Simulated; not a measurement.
# LiF (Griceite, Fm-3m) under uniaxial strain along [001], part 3 of 3

Aim: how do the optical modes of LiF (Griceite, Fm-3m) shift and split under this strain?

DFT PBE, scalar-relativistic, plane waves, PAW; PAW set soft_1.

So far, mean high-frequency dielectric constant: step 4 (modes at rest) 2.05; step 6 (strain 4 %) 2.04.

### Step 8. Modes of this member: uniaxial strain of -4 % along [001]

The zone-centre modes follow for uniaxial strain of -4 % along [001], with the response to a field.

The input, input.yaml:

```yaml
crystal:
  lattice:
    - [0.0, 2.060843862, 1.9522643992]
    - [2.060843862, 0.0, 1.9522643992]
    - [2.060843862, 2.060843862, 0.0]
  atoms:
    - { symbol: Li, position: [0.0, 0.0, 0.0] }
    - { symbol: F, position: [0.5, 0.5, 0.5] }
kpoints:
  mp_grid: { grid: [12, 12, 12] }
hamiltonian:
  xc: pbe
  pseudopotentials: { kind: paw, paw: { folder: soft_1 } }
scf:
  occupations: { method: fixed }
output:
  eigenvalues: true
phonons:
  method: dfpt
  dielectric: true
  rigid_motions: translations
```

On the command line:

```bash
$ dft run input.yaml --threads 4 --pin off --max-ram 10240MiB --backend cpu --events-out ev --progress --plain --runs-dir out
```

Numbers of over 12 decimals in the logs are rounded to 6 here.

The log of the run:

```text
[...]
Crystal: 2 atoms, lattice volume = 16.583 Å³
Basis set: ecut = 420 eV, 323 PW (Γ), exchange–correlation on 40×40×40 points (8 copies of the dense FFT grid, shifted against one another)
Bands: 9, of which v1, the nominal top of the filled ones, is band 5 counted from 1 (4 counted from 0)
Symmetry: 16 space group operations
k-points: 476 of 1728 (irreducible under 2 space group operations, time reversal used)
[...]
optical modes at Γ + LO–TO along q̂ = [1.0000, 0.0000, 0.0000]:
      ω (cm⁻¹)  modes    IR ((D/Å)²/amu)
[...]
optical modes at Γ + LO–TO along q̂ = [0.0000, 1.0000, 0.0000]:
      ω (cm⁻¹)  modes    IR ((D/Å)²/amu)
[...]
388.08      1             5.0349
        600.49      1             5.0110
  optical modes at Γ + LO–TO along q̂ = [0.0000, 0.0000, 1.0000]:
      ω (cm⁻¹)  modes    IR ((D/Å)²/amu)
        218.63      2            10.0219
        684.97      1             5.0349
[key lines of the parts left out:]
SCF converged after 8 iterations
Free energy (F): -1016.168108 eV
Fermi energy:    0.882237 eV
```

Run time: 12 s. Hardware: 4 threads of Intel Xeon at 2.70GHz, shared host; peak memory 0.53 GiB.

This step gave:

- sum-rule residual before enforcement: 3.58e-5 eV/Å²
- miss of the charge sum rule: 2.05e-5 e
- highest optical mode at the zone centre (no LO-TO term): 388.1 cm⁻¹
- lowest optical zone-centre mode: 218.6 cm⁻¹
- mean high-frequency dielectric constant: 2.051
- largest Born charge (third of the trace): 1.052 e
- mean static dielectric constant: 12.47
- top of the zone-centre spectrum with the field: 685.0 cm⁻¹

Without the LO-TO term. Patterns of degenerate modes are one choice out of their space. Modes at Γ, with each element's share of the kinetic energy:

```
mode  frequency (cm⁻¹)  symmetry  Li %  F %
   1               0.0  acoustic    27   73
   2               0.0  acoustic    27   73
   3               0.0  acoustic    27   73
   4             218.6        Eu    73   27
   5             218.6        Eu    73   27
   6             388.1       A2u    73   27
```

Displacements in mode 5 (218.6 cm⁻¹), the largest set to 1:
```
Li1  0.00  1.00  0.00
F2   0.00 -0.37  0.00
```

Displacements in mode 6 (388.1 cm⁻¹), the largest set to 1:
```
Li1  0.00  0.00  1.00
F2   0.00  0.00 -0.37
```

Transverse modes. Lines of the infrared spectrum (strongest = 100):

```
position (cm⁻¹)  label  relative intensity
            219     Eu                 100
            388    A2u                  50
```

Without the LO-TO term the lowest optical mode is real, 219 cm⁻¹, and the highest lies at 388.1 cm⁻¹.

### Step 9. All members side by side

The members are set side by side, also those not shown above.

Stress is positive in compression; energies are extrapolated to zero smearing, and E0 is that at rest; the axis is the direction of the strain; the edges not held and the atoms are relaxed in each cell. State of the crystal along the series:

```
strain (%)  stress along the axis (GPa)  free strain along [100] (%)  free strain along [010] (%)  E - E0 (meV/atom)  gap on mesh (eV)  ε∞ along the axis  ε∞ across the axis, mean  ε0 along the axis  ε0 across the axis, mean  largest Born charge in size, a third of the trace (e)  top mode with the field, highest of q along x, y and z (cm⁻¹)
        -4                        4.137                        1.339                        1.339              4.084              8.91              2.033                     2.061              6.332                     15.54                                                  1.052                                                            685
        -3                        2.916                       0.9758                       0.9758              2.198             8.899              2.037                     2.058              7.124                     13.97                                                  1.052                                                          666.5
        -2                        1.829                       0.6318                       0.6318             0.9421             8.883              2.041                     2.055               8.12                     12.78                                                  1.053                                                          649.3
        -1                        0.861                       0.3065                       0.3065             0.2369             8.864              2.045                     2.052              9.402                     11.85                                                  1.053                                                          633.3
         0                     0.002529                            0                            0                  0             8.841              2.048                     2.048               11.1                      11.1                                                  1.054                                                          618.6
         1                      -0.7578                      -0.2891                      -0.2891             0.2047             8.786              2.051                     2.045              13.42                     10.48                                                  1.054                                                          622.3
         2                       -1.426                      -0.5658                      -0.5658             0.7914             8.732              2.054                     2.041              16.78                     9.962                                                  1.054                                                          625.8
         3                       -2.009                       -0.828                       -0.828              1.672             8.678              2.056                     2.038              21.98                     9.519                                                  1.055                                                          629.1
         4                       -2.519                       -1.077                       -1.077              2.841             8.624              2.058                     2.034              31.05                     9.137                                                  1.055                                                          632.1
```

Without the LO-TO term; optical modes are counted from below at rest and tracked from member to member by their patterns, and modes that stay within 0.3 cm⁻¹ of each other stand once; labels, where given, are those at rest; the edges not held and the atoms are relaxed in each cell. Optical modes along the series:

```
strain (%)  optical mode 1 T1u, singlet (cm⁻¹)  optical mode 2 T1u, doublet (cm⁻¹)
        -4                               388.1                               218.6
        -3                               356.4                               232.4
        -2                               325.5                               244.7
        -1                               295.4                               255.8
         0                               265.8                               265.8
         1                               236.5                               274.9
         2                               207.2                               283.3
         3                               177.6                               291.1
         4                               146.7                               298.2
```

Value and slope at zero strain of a cubic (a lower polynomial where under five rows exist) through the rows within 2 % of rest. Slopes at rest:

```
                       mode  frequency (cm⁻¹)  shift per percent of strain (cm⁻¹)  shift per GPa of compressive stress (cm⁻¹)
optical mode 1 T1u, singlet             265.8                               -29.4                                       36.38
optical mode 2 T1u, doublet             265.8                                9.52                                      -11.79
```

### Step 10. What came out

- members: 9
- highest optical mode at the zone centre (no LO-TO term), at rest: 265.8 cm⁻¹
- Young’s modulus along [001]: 80.8 GPa
- optical mode 1 T1u, singlet, shift per percent: -29.40 cm⁻¹
- optical mode 2 T1u, doublet, shift per percent: 9.52 cm⁻¹

In words: The stress changes by 0.81 GPa for each percent, a Young’s modulus of 81 GPa along [001]. For each percent the free edge responds with -0.30 %. The strain lowers the symmetry: the level at 265.8 cm⁻¹ splits, into 388.1 and 218.6 cm⁻¹ at -4 %. The fastest shift in the table of slopes is -29.4 cm⁻¹ for each percent (optical mode 1 T1u, singlet), or 36.4 cm⁻¹ for each GPa of compressive stress. For small strain, the measured shift of a line that Raman or infrared light can see, divided by its slope, estimates the stress, if the state of stress is of this kind. For infrared-active modes these slopes hold for the transverse lines; longitudinal ones carry the field and shift otherwise. These are harmonic frequencies at zero temperature: anharmonic shifts, linewidths and thermal expansion are left out. Only the zone centre was solved, so an instability at another wavevector cannot show here.

[Logs are printed without paths, hosts, clocks, repeated set-up lines and the standing remarks that a program may print on its own settings, such as how far it seeks lower states.]

[Hosts, paths, dates, database ids (printed as entryN), source tags and the programs' standing remarks are cut or masked in the printed files.]
